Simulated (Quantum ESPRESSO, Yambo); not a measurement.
# Quasiparticle gap of FeS2 (Marcasite) in Yambo, part 3 of 3

How does a plane-wave GW calculation on FeS2 (Marcasite) run from the first input to the gap?

Quantum ESPRESSO 7.5 and Yambo 5.3.0; PBE and many-body steps on it, plane waves. Known limits of the many-body steps: not at the basis limit; no spin polarisation; d states lean on the start; coarse k mesh.

So far. Step 3 (Bands along the symmetry lines): The gap is 0.787 eV, −0.050 eV from the run before at this level. Step 4 (Empty states on the mesh, 4×2×4 mesh, 545 bands): On this mesh the gap is 0.829 eV.

The database entry behind the starting cell differs from later determinations by our own check (an axis about 0.6 % short against later determinations), so it need not match the best structure at ambient conditions.

## 6. Screening and self-energy, 4×2×4 mesh, 545 bands, screening to 217.7 eV

G0W0 replaces the xc potential by the self-energy, built once from these orbitals. Only a window of levels is corrected, while the sums run over the empty bands that the input names.

This step: G0W0 on PBE, plane waves, norm-conserving pseudopotentials.

File gw3.in:

```
HF_and_locXC
gw0
dyson
ppa
em1d
rim_cut
RandQpts= 1000000
RandGvec= 1 RL
EXXRLvcs= 82 Ry
VXCRLvcs= 328 Ry
Chimod= "HARTREE"
% BndsRnXp
 1 | 545 |
%
NGsBlkXp= 16 Ry
% LongDrXp
 1 | 1 | 1 |
%
% GbndRnge
 1 | 545 |
%
DysSolver= "n"
ExtendOut
PPAPntXp= 27.21138 eV
% QPkrange
 8 | 8 | 27 | 30 |
 6 | 6 | 27 | 30 |
 1 | 1 | 27 | 30 |
%
```

Command:

```console
$ OMP_NUM_THREADS=1 mpirun -n 16 yambo -F gw3.in -J gw3 -C gw3 > gw3.log
```

Log:

```text
 Yambo, version 5.3.0

 [02] CORE Variables Setup
 =========================

  [... cell, symmetries and grids as in the set-up ...]

  [02.05] Energies & Occupations
  ==============================

  [X] === General ===
  [X] Electronic Temperature                        :  0.000000  0.000000 [eV K]
  [X] Bosonic    Temperature                        :  0.000000  0.000000 [eV K]
  [X] Finite Temperature mode                       : no
  [X] El. density                                   :  0.69436E+24 [cm-3]
  [X] Fermi Level                                   :  12.73887 [eV]

  [X] === Gaps and Widths ===
  [X] Conduction Band Min                           :  0.828551 [eV]
  [X] Valence Band Max                              :  0.000000 [eV]
  [X] Filled Bands                                  :  28
  [X] Empty Bands                                   :    29   545
  [X] Direct Gap                                    :  1.171309 [eV]
  [X] Direct Gap localized at k                     :   6
  [X] Indirect Gap                                  :  0.828551 [eV]
  [X] Indirect Gap between kpts                     :   8   6
  [X] Last valence band width                       :  0.925233 [eV]
  [X] 1st conduction band width                     :  0.947475 [eV]

 [03] Transferred momenta grid and indexing
 ==========================================

 IBZ Q-points                                      :  18
 BZ  Q-points                                      :   32

 K/Q-points units:
 rlu = crystal or reduced units; cc = cartesian coordinates; iku = interal k-units

 Q [ 1]         [rlu]:  0.000000  0.000000  0.000000
 Q [ 2]         [rlu]:  0.000000  0.000000  0.250000
 Q [ 3]         [rlu]:  0.000000  0.000000 -0.500000
 Q [ 4]         [rlu]:  0.000000 -0.500000  0.000000
 Q [ 5]         [rlu]:  0.000000 -0.500000  0.250000
 Q [ 6]         [rlu]:  0.000000 -0.500000 -0.500000
 Q [ 7]         [rlu]:  0.250000  0.000000  0.000000
 Q [ 8]         [rlu]:  0.250000  0.000000  0.250000
 Q [ 9]         [rlu]:  0.250000  0.000000 -0.500000
 Q [10]         [rlu]:  0.250000 -0.500000  0.000000
     [... 6 further rows ...]
 Q [17]         [rlu]: -0.500000 -0.500000  0.250000
 Q [18]         [rlu]: -0.500000 -0.500000 -0.500000

 [04] Coloumb potential Random Integration (RIM)
 ===============================================

  [04.01] RIM initialization
  ==========================

  * Diagonal components only detected *

  8 x (sBL volume)        :  0.113941 [a.u.]
  sBZ random points       :  1000000
  Points outside the sBZ  :   7992674
  RL volume               :  0.455765 [a.u.]
  Integrated volume       :  0.456183 [a.u.]

  [04.02] RIM integrals
  =====================

  Gamma point sphere radius             :  0.087938 [a.u.]
  Points outside the sphere             :   799957
  [Int_sBZ(q=0) 1/q^2]*(Vol_sBZ)^(-1/3) =:  7.516099
                                 should be <:  7.795600

  Summary of Coulomb integrals for non-metallic bands |Q|[au] RIM/Bare

  Q [1] 0.100000E-4 0.964146 * Q [7] 0.187214 0.870156
  Q [2] 0.246656 1.041117 * Q [4] 0.308434 1.164716
  Q [8] 0.309658 1.012278 * Q [10] 0.360805 1.082167
  Q [13] 0.374428 0.969121 * Q [5] 0.394931 1.085846
  Q [11] 0.437058 1.051129 * Q [14] 0.448369 0.993112
  Q [16] 0.485106 1.017945 * Q [3] 0.493311 1.016749
  Q [9] 0.527641 1.011751 * Q [17] 0.544212 1.015843
  Q [6] 0.581797 1.024693 * Q [12] 0.611176 1.019169
  Q [15] 0.619316 1.004391 * Q [18] 0.691870 1.010305

 [05] Dipoles
 ============

  [05.01] Setup: observables and procedures
  =========================================

  [WARNING] [x,Vnl] slows the Dipoles computation. To neglect it rename the ns.kb_pp file

 [06] Dynamic Dielectric Matrix (PPA)
 ====================================

 [SLK-Inversion]  Pools        :   4
 [SLK-Inversion]  BLACS grid   :  2  2

 [WR./gw3//ndb.pp]---------------------------------------------------------------
  Brillouin Zone Q/K grids (IBZ/BZ)                :   18   32   18   32
  RL vectors                                       :   8413 [WF]
  Coulomb cutoff potential                         : none
  Electronic Temperature                           :  0.000000 [K]
  Bosonic    Temperature                           :  0.000000 [K]
  PPA    diel. fun.  energies                      : Perdew, Burke & Ernzerhof(X)+Perdew, Burke & Ernzerhof(C)
  wavefunctions                                    : Perdew, Burke & Ernzerhof(X)+Perdew, Burke & Ernzerhof(C)
  Global Gauge                                     : length
  X matrix size                                    :   603
  X band range                                     :     1   545
  X e/h energy range                               : -1.000000 -1.000000 [eV]
  X Time ordering                                  : R
  X Hxc Kernel                                     : HARTREE
  X Drude frequency                                :  0.000000  0.000000
  X poles                                          :  100.0000 [o/o]
  RL vectors in the sum                            :   8413
  [r,Vnl] included                                 : yes
  Field direction                                  :  0.577350E-5  0.577350E-5  0.577350E-5
  BZ energy Double Grid                            : no
  BZ energy DbGd points                            : 0
  BZ Q point size factor                           : -1.000000
  X Optical Averaged directions                    : none

 [07] Local Exchange-Correlation + Non-Local Fock
 ================================================

 [VXC] Plane waves :   54623
 [EXS] Plane waves :   6815

 QP @ state[ 1 ] K range:  1  1
 QP @ state[ 1 ] b range:  27  30
 QP @ state[ 2 ] K range:   6   6
 QP @ state[ 2 ] b range:  27  30
 QP @ state[ 3 ] K range:   8   8
 QP @ state[ 3 ] b range:  27  30

 [xc] Functional : Perdew, Burke & Ernzerhof(X)+Perdew, Burke & Ernzerhof(C)
 [xc] LIBXC used to calculate xc functional
  PP Number of Atomic Species                      :  2
  NLCC RL compoments                               :   54623
  PP Number of Atomic Species                      :  2
  NLCC RL compoments                               :   54623

 [xc] E_xc :  -35.09857 [Ha]
      E_xc :  -70.19714 [Ry]

  Local XC kind (lXC) : Perdew, Burke & Ernzerhof(X)+Perdew, Burke & Ernzerhof(C)
  Non-Local XC kind (nlXC) : Hartree-Fock

  Corrections @ K [1] :  [eV]
 <27|nlXC|27> = -30.39589  0.14148E-16 <27|lXC|27> = -26.40825 -0.37725E-15
 <28|nlXC|28> = -27.58977  0.17580E-18 <28|lXC|28> = -25.53870 -0.37855E-15
 <29|nlXC|29> = -9.678110  0.43484E-17 <29|lXC|29> = -13.29750  0.37763E-15
 <30|nlXC|30> = -22.27413  0.10258E-18 <30|lXC|30> = -26.69402 -0.11399E-18

  Corrections @ K [6] :  [eV]
 <27|nlXC|27> = -32.52910  0.43903E-17 <27|lXC|27> = -27.10643 -0.75516E-15
 <28|nlXC|28> = -32.52960 -0.30184E-17 <28|lXC|28> = -27.10621 -0.18881E-15
 <29|nlXC|29> = -21.24504 -0.65332E-18 <29|lXC|29> = -26.78219 -0.89530E-18
 <30|nlXC|30> = -21.24545  0.26032E-17 <30|lXC|30> = -26.78227 -0.18878E-15

  Corrections @ K [8] :  [eV]
 <27|nlXC|27> = -29.17900  0.17288E-17 <27|lXC|27> = -24.87496 -0.46744E-16
 <28|nlXC|28> = -29.65247  0.49763E-17 <28|lXC|28> = -25.34800  0.37753E-15
 <29|nlXC|29> = -17.87485 -0.17864E-17 <29|lXC|29> = -23.79391 -0.11802E-15
 <30|nlXC|30> = -18.64291 -0.36072E-17 <30|lXC|30> = -23.72912  0.18865E-15

 [08] Dyson equation: Newton solver
 ==================================

  [08.01] G0W0 (W PPA)
  ====================

  [  GW  ] Bands range     :     1   545
  [GW/PPA] G damping       :  0.100000 [eV]

  QP @ state[ 1 ] K range:  1  1
  QP @ state[ 1 ] b range:  27  30
  QP @ state[ 2 ] K range:   6   6
  QP @ state[ 2 ] b range:  27  30
  QP @ state[ 3 ] K range:   8   8
  QP @ state[ 3 ] b range:  27  30

   Sc/G bands                                       :     1   545
   Sc/G damping                                     :  0.100000 ev
   Sc bands terminator                              : no
   Sx RL components                                 :   6815

   QP @ state[ 1 ] K range                          :  1  1
   QP @ state[ 1 ] b range                          :  27  30
   QP @ state[ 2 ] K range                          :   6   6
   QP @ state[ 2 ] b range                          :  27  30
   QP @ state[ 3 ] K range                          :   8   8
   QP @ state[ 3 ] b range                          :  27  30
   GF energies kind                                 : Perdew, Burke & Ernzerhof(X)+Perdew, Burke & Ernzerhof(C)
   GF WF`s kind                                     : Perdew, Burke & Ernzerhof(X)+Perdew, Burke & Ernzerhof(C)
   Xs energies kind                                 : Perdew, Burke & Ernzerhof(X)+Perdew, Burke & Ernzerhof(C)
   Xs WF`s kind                                     : Perdew, Burke & Ernzerhof(X)+Perdew, Burke & Ernzerhof(C)

 [11] Game Over & Game summary
```

Numbers from this step:

| Property | Result |
| --- | --- |
| G0W0 gap on the points computed | 0.3487 eV |
| starting gap on the mesh | 0.8286 eV |
| k of the valence top | 0.25, 0, 0.25 |
| k of the conduction bottom | 0, 0, 0 |
| least direct G0W0 gap on the computed points | 0.7573 eV |
| Z at the valence top | 0.7208 |
| Z at the conduction bottom | 0.7834 |

The gap on the mesh goes from 0.83 eV to 0.35 eV, a correction of −0.48 eV.

Limits: finite bands, cutoff and mesh; no spin polarisation; d states lean on the start; coarse k mesh. v1 is the top filled band, c1 the lowest empty one. Levels before and after the correction, in eV, zero at the valence-band top of each column:

|  | conduction bottom | valence top |
| --- | --- | --- |
| Kohn-Sham | 0.83 | 0.00 |
| G0W0 | 0.35 | 0.00 |

|  | level | energy (eV) |
| --- | --- | --- |
| Kohn-Sham | Γ v2 | -0.758 |
| Kohn-Sham | Γ v1 | -0.508 |
| Kohn-Sham | Γ c1 | 1.150 |
| Kohn-Sham | Γ c2 | 1.414 |
| Kohn-Sham | (0.25 0 0.25) v2 | -0.202 |
| Kohn-Sham | (0.25 0 0.25) v1 | 0.000 |
| Kohn-Sham | (0.25 0 0.25) c1 | 1.298 |
| Kohn-Sham | (0.25 0 0.25) c2 | 1.657 |
| G0W0 | Γ v2 | -0.596 |
| G0W0 | Γ v1 | -0.409 |
| G0W0 | Γ c1 | 0.349 |
| G0W0 | Γ c2 | 1.747 |
| G0W0 | (0.25 0 0.25) v2 | -0.234 |
| G0W0 | (0.25 0 0.25) v1 | 0.000 |
| G0W0 | (0.25 0 0.25) c1 | 1.436 |
| G0W0 | (0.25 0 0.25) c2 | 1.753 |

## 7. Where the time went

Times are wall times on the hardware named with each run, good to a factor of about two.

| step | time | memory (GiB) |
| --- | --- | --- |
| ground state | 31 s | 1.2 |
| bands along the symmetry lines | 11 s | 1.3 |
| empty states on the mesh | 4.3 min | 2.8 |

## 8. Summary of results

* PBE gap: 0.79 eV, indirect
* G0W0 gap on the mesh: 0.35 eV
* G0W0 gap over the zone (rigid shift): 0.31 eV
* GW settings: 4×2×4 mesh, 545 bands, screening to 217.7 eV, Godby-Needs plasmon pole
* known limits: not at the basis limit; no spin polarisation; d states lean on the start; coarse k mesh

What this shows: G0W0 moves the gap on the mesh from 0.83 eV to 0.35 eV (−0.48 eV), with Z of 0.72 and 0.78 at the edges. The mesh misses the band edges by 0.04 eV in all; a rigid shift gives 0.31 eV for the zone. Only 3 of the mesh's irreducible points were corrected, so a valley elsewhere could overtake. The dearest step here is «screening and self-energy». Bands and cutoff are finite, so the gap is not at the basis limit. The miss can reach some tenths of an eV and take either sign; the mesh is an error of its own. In the G0W0 run levels were corrected at 3 k points alone, so a gap called «on the mesh» is the least over those, and an edge elsewhere would be missed. The 4×2×4 mesh is coarse for this cell, which bears on the long-range parts of exchange and screening. The runs have no spin polarisation. For a closed low-spin shell that is the natural state; where a d or f shell is open it is a constraint, and the gap is then not the crystal's own. With d states at the gap, one-shot GW leans hard on its start.

[Paths, hosts, dates, memory and timing lines, banners, echoed tables and standing remarks are left out of the program output.]

[Logs are printed without paths, hosts, clocks, repeated set-up lines and the standing remarks that a program may print on its own settings, such as how far it seeks lower states.]

[Runs of the session that timed out or met a known fault of the program may be left out.]

[Hosts, paths, dates, database ids (printed as entryN), source tags and the programs' standing remarks are cut or masked in the printed files.]
